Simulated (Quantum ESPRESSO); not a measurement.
Records of electronic-structure calculations.

## Dielectric function and optical constants of K2S

The structure is cubic, space group Fm-3m (No. 225). Conventional cell: a = 7.391 Å, b = 7.391 Å, c = 7.391 Å, α = 90.00°, β = 90.00°, γ = 90.00°. Nearest to K lie 4 S at 3.20 Å. Nearest to S lie 8 K at 3.20 Å. Farther neighbours and most contacts between anions are not listed.

```xyz
3
Lattice="0.0000 3.6955 3.6955 3.6955 0.0000 3.6955 3.6955 3.6955 0.0000" Properties=species:S:1:pos:R:3 pbc="T T T"
K     5.5433    5.5433    5.5433
K     1.8478    1.8478    1.8478
S     0.0000    0.0000    0.0000
```

* method: DFT, PBE, plane waves with norm-conserving potentials (PseudoDojo), scalar-relativistic, independent-particle optical response without local fields and without the non-local commutator (and 2 further levels or steps)
* program: Quantum ESPRESSO 7.5
* settings of one run: response mesh 8×8×8, line width 0.2 eV, cutoff 70 Ry
* cost: 4 runs, 14 min in all on 4 MPI ranks of Arm Neoverse V2, shared host (the runs of this entry)
* notes: Excitons and phonon-assisted transitions are missing, and so are local fields; PBE gaps are as a rule too small, which pulls the onset down and ε∞ up. epsilon.x leaves out the commutator of the non-local potential, so its intensities are off, as a rule too high.
* electronic dielectric constant ε∞, mean over x, y and z (by symmetry where fewer were run) (independent particles): 3.96
* main peak of Im epsilon, first axis: 5.60 eV
* centre of weight of the strongest loss peak in the window, first axis: 9.77 eV

At this level (PBE, independent particles) K2S has ε∞ = 3.96 and n = 2.01 at 1550 nm, and Im ε peaks at 5.6 eV. Distinct maxima of Im ε, read by a parabola through the highest points, lie at 3.99 eV (4.2), 4.29 eV (4.8), 5.60 eV (6.0) and 8.46 eV (4.5).

[Machine, clock, banner and «Message from routine» lines are left out of the logs.]

[Logs are printed without paths, hosts, clocks, repeated set-up lines and the standing remarks that a program may print on its own settings, such as how far it seeks lower states.]

[Hosts, paths, dates, database ids (printed as entryN), source tags and the programs' standing remarks are cut or masked in the printed files.]
